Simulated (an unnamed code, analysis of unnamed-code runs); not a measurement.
# V_Cl (0) in a 81-atom cell of SrCl2 (Fm-3m), part 2 of 2

Wanted: the geometry of V_Cl at charge 0 in SrCl2 (Fm-3m), and the states that it brings. We take a cell of 81 host atoms with 1 Cl taken out.

unnamed code; plane-wave PAW DFT, LDA; relaxation and single points of a defect supercell.

So far: The starting structure; Geometry, LDA.

## 3. Single point on the relaxed structure

Level of this step: plane-wave PAW DFT, LDA; single point of a neutral defect supercell on the structure relaxed with LDA (unnamed code).

This run also reports how far each state near the gap is spread, and the spin density at the nuclei.

File q0_M1.point/input.yaml:

```yaml
crystal:
  checkpoint: "../q0_M1.relax_smeared.run"
  host: checkpoint
basis:
  ecutwfc: 420
  xc_grid: 2
hamiltonian:
  xc: lda
kpoints:
  mp_grid: { grid: [1, 1, 1] }
magnetization:
  spin_polarized: true
  initial_magnetization: 1
  spin_locking: { lock_magnetization: hard }
scf:
  occupations: { method: fermi_dirac, width: 0.01 }
  max_iter: 80
output:
  forces: true
  eigenvalues: true
  charged_corrections:
    epsilon: 3.02
    static_epsilon: 7.8
    defect_position: [0.25, 0.583333, 0.583333]
  eigenstates: { localisation: true }
  populations: true
  efg: {}
  band_densities: [{ bands: [v1, v1] }, { bands: [c1, c1] }]
  write_density: true
  write_potential: true
  volumetric_format: npy
  elf: true
checkpoint:
  write: "../q0_M1.point.run"
  compress: false
  write_wavefunctions: false
  write_every: 100000
```

Command:

```sh
$ dft run input.yaml --threads 4 --pin off --max-ram 7536MiB --backend cpu --events-out ev --progress --plain --runs-dir out
```

Numbers of over 12 decimals in the logs are rounded to 6 here.

Output:

```text
[...]
crystal.checkpoint: the structure is that of <dir>, a `relax` run, at its step 4: its result, under lda at a charge of 0 e; 80 atoms read, 0 with a starting moment; no density is read with it (checkpoint.read); crystal.structure_sha256 for this input is
Sr: output.efg is read without spin–orbit coupling, which moves field gradients at and beside such atoms by some per cent and up to a factor of two; PAW files take it under magnetization.noncollinear and magnetization.spin_orbit
[...]
Crystal: 80 atoms, lattice volume = 2124.212 Å³
Basis set: ecut = 420 eV, 41391 PW (Γ), exchange–correlation on 200×200×200 points (8 copies of the dense FFT grid, shifted against one another)
Bands: 401, of which v1, the nominal top of the filled ones, is band 321 counted from 1 (320 counted from 0)
Symmetry: 1 space group operations
[...]
k-points: 1
[...]
Starting moments: Σ|m| = 1 μB on 80 of 80 sites
[...]
SCF iter   1: F=—  HF=-148570.613165 eV  |F-HF|=—  |Δ(HF+E_count)|=         —  Δρ=2.29e-2 (↑2.29e-2 ↓2.29e-2)  dr2=8.82e1  dr2_m=3.01e-2  M=1.000 μB ∫|m|=1.025 μB  β_m=0.30  ethr=3.10e-3  ⟨swp⟩=14.0  Hψ=5638  notcnv=0
[...]
SCF iter   9: F=-148533.970884 eV  HF=-148533.970884 eV  |F-HF|=7.68e-9  |Δ(HF+E_count)|=   7.35e-7  Δρ=8.15e-7 (↑7.07e-7 ↓8.15e-7)  dr2=5.92e-8  dr2_m=4.78e-10  M=1.000 μB ∫|m|=1.022 μB  ethr=1.56e-11  ⟨swp⟩=20.0  Hψ=8446  notcnv=0
SCF 1 converged in 9 iterations: F = -148533.970884 eV  dr2 = 5.92e-8
[...]
SCF converged after 9 iterations
Stability checked in part: among states of this total moment the steps that led to this state did not find it unstable. No probe was made; neither looks for a lower state of another moment (fixed_total_moment; see scf.lower_state_search)
Magnetization: 1.0000 μB (321.0000 up, 320.0000 down)
Absolute magnetization: 1.0210 μB (∫|ρ↑−ρ↓|, with the PAW one-centre terms)
[...]
Per-site moments (μB) at R_I (Å): [(0.000522686, 1.211914), (0.000262914, 1.215225), (0.000107472, 1.214927), [... 77 left out ...]
Free energy (F): -148533.970884 eV
[...]
Internal energy: -148533.970884 eV  (E = F + TS)
E sigma→0 (E₀):  -148533.970884 eV
Fermi energy:    7.977316 (↑ 8.272310, ↓ 5.794115) eV
[...]
--- Forces (eV/Å), atoms counted from 1 ---
  atom   1  Sr    -0.00077496     0.00214998     0.00090869
  atom   2  Cl    -0.00031467    -0.00127712    -0.00370375
  [... 14 atoms left out ...]
  atom  17  Cl    -0.00176338     0.00041031    -0.00108958
  [... 5 atoms left out ...]
  atom  23  Cl    -0.00062851    -0.00208810     0.00292358
  atom  24  Sr    -0.00030179    -0.00105553    -0.00144197
  [... 1 atom left out ...]
  atom  26  Cl    -0.00014131    -0.00209247     0.00015660
  [... 14 atoms left out ...]
  atom  41  Cl    -0.00016020    -0.00181891    -0.00055410
  atom  42  Sr     0.00073389     0.00338623    -0.00079461
  [... 1 atom left out ...]
  atom  44  Cl     0.00205972     0.00443264    -0.00213403
  [... 3 atoms left out ...]
  atom  48  Sr    -0.00228273    -0.00069780     0.00399034
  [... 1 atom left out ...]
  atom  50  Cl     0.00078667    -0.00137204     0.00180278
  atom  51  Sr     0.00155295     0.00075279    -0.00351406
  [... 29 atoms left out ...]
  max |Σ_I F_I| component: 6.94e-6 eV/Å
--- PAW observables at the nuclei: V_zz in 10²¹ V/m², potentials from the cell's mean, atoms counted from 1 ---
  [... 32 lines on atoms farther from the defect left out ...]
  atom  17  Cl V_zz =    +1.019839   η = 0.0407   by run symmetry: allowed
            electrostatic potential = -1775.538729 V   contact ρ = 23904.530278 e/Å³   contact ρ_s (e/Å³): all electrons +0.464406, valence +0.458871
  [... 10 lines on atoms farther from the defect left out ...]
  atom  23  Cl V_zz =    +1.026865   η = 0.0425   by run symmetry: allowed
[...]
atom  24  Sr V_zz =    +2.373138   η = 0.0169   by run symmetry: allowed
[...]
atom  26  Cl V_zz =    +1.017032   η = 0.0418   by run symmetry: allowed
[...]
atom  41  Cl V_zz =    +1.032200   η = 0.0416   by run symmetry: allowed
[...]
atom  42  Sr V_zz =    +2.387701   η = 0.0119   by run symmetry: allowed
[...]
atom  44  Cl V_zz =    +1.034790   η = 0.0366   by run symmetry: allowed
[...]
atom  48  Sr V_zz =    +2.399749   η = 0.0126   by run symmetry: allowed
[...]
atom  50  Cl V_zz =    +1.024727   η = 0.0465   by run symmetry: allowed
[...]
atom  51  Sr V_zz =    +2.379553   η = 0.0040   by run symmetry: allowed
[...]
--- Band table (eV) ---
[...]
--- Löwdin populations: 80 sites ---
  site symbol       q [e]    m [muB]
     0     Sr      8.3743     0.0040
     1     Cl      7.7021     0.0002
  [... 14 atoms left out ...]
    16     Cl      7.7041     0.0086
  [... 5 atoms left out ...]
    22     Cl      7.7041     0.0086
    23     Sr      8.4528     0.1104
  [... 1 atom left out ...]
    25     Cl      7.7041     0.0086
  [... 14 atoms left out ...]
    40     Cl      7.7041     0.0086
    41     Sr      8.4529     0.1106
  [... 1 atom left out ...]
    43     Cl      7.7041     0.0086
  [... 3 atoms left out ...]
    47     Sr      8.4534     0.1112
  [... 1 atom left out ...]
    49     Cl      7.7041     0.0086
    50     Sr      8.4526     0.1102
  [... 29 atoms left out ...]
  spilling = 0.009895 (of n_electrons = 641.000000)
--- Band densities, each state counted as filled ---
  window                                       electrons  max residual (eV)  cut levels
  bands: [v1, v1]                    1.000000 + 1.000000             9.7e-5           0
  bands: [c1, c1]                    1.000000 + 1.000000             2.6e-4           0
```

It took 54 s on 4 threads of Intel Xeon Platinum 8488C (Sapphire Rapids), shared host; peak memory 4.2 GiB.

In the SCF lines HF is the Harris–Foulkes energy and dr2 the Hartree energy of the density residual, in eV; the loop may stop once dr2 is under the threshold and the program's other checks hold. Hψ counts applications of the Hamiltonian.

From eigenstates.tsv, first k-point; energies on the run's zero. The participation number counts the atoms that a state is spread over, of 80; bands count from 0.

```csv
spin,band,energy (eV),occupation,participation,largest share on,share
down,314,3.309,1.00,43.7,Cl22,0.04
down,315,3.309,1.00,44.0,Cl62,0.03
down,316,3.310,1.00,34.5,Cl8,0.05
down,317,3.311,1.00,32.7,Cl52,0.05
down,318,3.311,1.00,31.8,Cl2,0.04
down,319,3.312,1.00,29.1,Cl2,0.04
down,320,8.258,0.00,19.9,Sr48,0.10
down,321,8.929,0.00,62.9,Sr60,0.03
down,322,8.990,0.00,58.7,Sr13,0.04
down,323,8.990,0.00,58.6,Sr78,0.04
down,324,8.999,0.00,59.2,Sr1,0.04
up,315,3.308,1.00,44.2,Cl62,0.03
up,316,3.308,1.00,34.3,Cl77,0.05
up,317,3.309,1.00,33.3,Cl52,0.05
up,318,3.311,1.00,31.5,Cl2,0.04
up,319,3.311,1.00,30.0,Cl2,0.04
up,320,7.697,1.00,11.5,Sr48,0.13
up,321,8.848,0.00,76.3,Sr48,0.02
up,322,8.972,0.00,55.4,Sr24,0.04
up,323,8.972,0.00,53.1,Sr24,0.04
up,324,8.973,0.00,56.2,Sr42,0.04
up,325,8.986,0.00,59.5,Sr13,0.04
```

Under LDA at the zone centre alone, the highest filled state is spin up, spread over 11 of 80 atoms, and the lowest empty one, 0.56 eV above it, is spin down, spread over 20 of 80 atoms.

Valence electrons by atom (Löwdin), nearest atoms first, with the excess over far atoms of the same element, which can also hold differences between inequivalent host sites (the log counts sites from 0):

```csv
atom,distance from the centre (Å),electrons,excess
Sr42,2.95,8.453,0.080
Sr48,2.95,8.453,0.081
Sr51,2.95,8.453,0.080
Sr24,2.95,8.453,0.080
Cl44,3.34,7.704,0.002
Cl41,3.34,7.704,0.002
Cl17,3.34,7.704,0.002
Cl50,3.34,7.704,0.002
```

The atoms' spheres hold 0.19 of the 1 μB, none over 0.03 μB.

Contact couplings A = (2/3) μ0 ge μB gN μN ρs / (2S h), for each element's most abundant magnetic isotope:

```csv
atom,isotope,distance from the centre (Å),contact spin density (e/Å³),A (MHz)
Sr48,87Sr,2.95,1.33,-38.2
Sr42,87Sr,2.95,1.32,-37.9
Sr24,87Sr,2.95,1.31,-37.8
Sr51,87Sr,2.95,1.31,-37.7
Cl23,35Cl,3.34,0.466,30.3
Cl44,35Cl,3.34,0.465,30.2
Cl41,35Cl,3.34,0.465,30.2
Cl50,35Cl,3.34,0.464,30.2
Cl17,35Cl,3.34,0.464,30.2
Cl26,35Cl,3.34,0.464,30.2
```

Spin density in the ac plane at fractional y = 0.583, through the centre, with atoms of Cl within 0.45 Å of it.

Ten even steps from '0' (-0.01 × 1e-2 e/Å³) to '9' (3.44 × 1e-2 e/Å³), each cell a mean:
```
00000000000000000000000000000000000000000
00000000000000000000000000000000000000000
00000000000000000000000000000000000000000
00000000000000000000000000000000000000000
00000000000000000000000000000000000000000
00000111100000000000000000000000000000000
00012233322100000000000000000000000000000
00013455655431000000000000000000000000000
00013578888875310000000000000000000000000
00002468999987531000000000000000000000000
00001235789997542100000000000000000000000
00000012467887542100000000000000000000000
00000001134566532100000000000000000000000
00000000011233321100000000000000000000000
00000000000000000000000000000000000000000
00000000000000000000000000000000000000000
00000000000000000000000000000000000000000
00000000000000000000000000000000000000000
00000000000000000000000000000000000000000
00000000000000000000000000000000000000000
00000000000000000000000000000000000000000
00000000000000000000000000000000000000000
00000000000000000000000000000000000000000
00000000000000000000000000000000000000000
```
Columns run along a (14.4 Å), rows up along c (14.4 Å). Atoms in or near the plane, at fractional coordinates: Cl at (0.25, 0.25), Cl at (0.25, 0.92), Cl at (0.58, 0.25), Cl at (0.58, 0.58), Cl at (0.58, 0.92), Cl at (0.92, 0.25), Cl at (0.92, 0.58), Cl at (0.92, 0.92).

Valence density in the ac plane at fractional y = 0.583, through the centre, with atoms of Cl within 0.45 Å of it. It is the smooth field of the valence electrons, not physical close to the nuclei.

Ten even steps from '0' (0.0 e/Å³) to '9' (1.7 e/Å³), each cell a mean:
```
01100013676310011000247752100110012577420
00000013885862000000159668410000002794773
10000001377894100000015879720000000268895
10000000013542100000000245420000000013453
00000000000000000000000000100000000000000
00000000000000000000000000000000000000000
22100000000001210000000000122100000000001
23210000000001232000011100013210001111001
01100000000000011000247752100110012576420
00000000000000000000159668410000002695773
10000000000000000000015879720000000267895
10000000000000000000000245420000000013453
00000000000000000000000000100000000000000
00000000000000000000000000000000000000000
22100000000001210000000000122100000000001
23210001110001232000011100013210001111001
01100013676310011000247752100110012576420
00000013885862000000159668410000002695773
10000001377894100000015879720000000267895
10000000013542100000000245420000000013453
00000000000010000000000000100000000000000
00000000000000000000000000000000000000000
22100000000001210000000000122100000000001
23210001110001232000011100013210001111001
```
Columns run along a (14.4 Å), rows up along c (14.4 Å). Atoms in or near the plane, at fractional coordinates: Cl at (0.25, 0.25), Cl at (0.25, 0.92), Cl at (0.58, 0.25), Cl at (0.58, 0.58), Cl at (0.58, 0.92), Cl at (0.92, 0.25), Cl at (0.92, 0.58), Cl at (0.92, 0.92).

Electrostatic potential energy in the ac plane at fractional y = 0.583, through the centre, with atoms of Cl within 0.45 Å of it. With pseudopotentials it is smooth inside the atoms' cores, unlike the true potential.

Ten even steps from '0' (-42 eV) to '9' (10 eV), each cell a mean:
```
88888998545799888899974468988888998644789
99999998300159999999961002799999998500048
99999999830027999999996200489999999841016
99999999997678999999999876799999999998768
99999999999999999999999999999999999999999
88999999999988889999999999888999999999988
77889999999987778999999998877789999999987
76788999999988767899999999876778999999998
88888999999999888899974468988888998644789
99999999999999999999971002799999998500048
99999999999999999999996200489999999841016
99999999999999999999999876799999999998668
99999999999999999999999999999999999999999
88999999999988889999999999888999999999988
77889999999987778999999998877789999999987
76788999999988767899999999876678999999998
88888998545799888899974468988888998644789
99999998300159999999971002799999998500048
99999999730027999999996200489999999851016
99999999997678999999999876799999999998768
99999999999999999999999999999999999999999
88999999999988889999999999888999999999988
77889999999987778999999998877789999999987
76788999999988767899999999876678999999998
```
Columns run along a (14.4 Å; values clipped at the 3rd and 97th percentile), rows up along c (14.4 Å). Atoms in or near the plane, at fractional coordinates: Cl at (0.25, 0.25), Cl at (0.25, 0.92), Cl at (0.58, 0.25), Cl at (0.58, 0.58), Cl at (0.58, 0.92), Cl at (0.92, 0.25), Cl at (0.92, 0.58), Cl at (0.92, 0.92).

From the caveats of place-levels on the LDA run of this state at the zone centre alone, each cut to its opening words:

- charge 0 (1 μB): its only k-point is the zone centre, where a defect's energies can be off by tenths of an eV or more

## 4. Results

```yaml
charge: 0
total_moment: 1.00 μB, locked in the input
energy_gained_in_the_first_finished_relaxation_of_this_state_as_set_up: 0.40 eV, from the randomly displaced start
largest_displacement_from_the_ideal_sites: 0.06 Å
atoms_nearest_to_the_centre: Sr 2.95, Sr 2.95, Sr 2.95, Sr 2.95, Cl 3.34, Cl 3.34, Cl 3.34, Cl 3.34, Cl 3.34, Cl 3.34 Å
highest_filled_state_at_the_first_k_point: spin up, spread over 11 of 80 atoms
lowest_empty_state_at_the_first_k_point: 0.56 eV above it, spin down, spread over 20 of 80 atoms
largest_contact_hyperfine_coupling: -38 MHz (87Sr, Sr48)
```

**Reading.** At charge 0 the cell relaxes by 0.40 eV from its start (a figure that depends in part on that start) in its first finished relaxation; after the last one (LDA) atoms stand up to 0.06 Å from the ideal sites; at the first k-point the highest filled state is spread over 11 of 80 atoms and the lowest empty one lies 0.56 eV above it. place-levels (LDA) holds charge 0 at 1 μB. The energy fell by 0.397 eV from the randomly displaced start; against the sites as typed, Cl44 ends farthest off, by 0.06 Å, once the mean shift is taken out. Keep in mind: LDA makes the gap too small and tends to spread out bound carriers.

[Logs are printed without paths, hosts, clocks, repeated set-up lines and the standing remarks that a program may print on its own settings, such as how far it seeks lower states.]

[Hosts, paths, dates, database ids (printed as entryN), source tags and the programs' standing remarks are cut or masked in the printed files.]

[A defect's name tells the site on which it was built; relaxed atoms can leave that site.]

[For some hosts the program warned that the k-mesh of the response run may be too coarse for force constants and the static dielectric constant; such warnings are not shown here.]
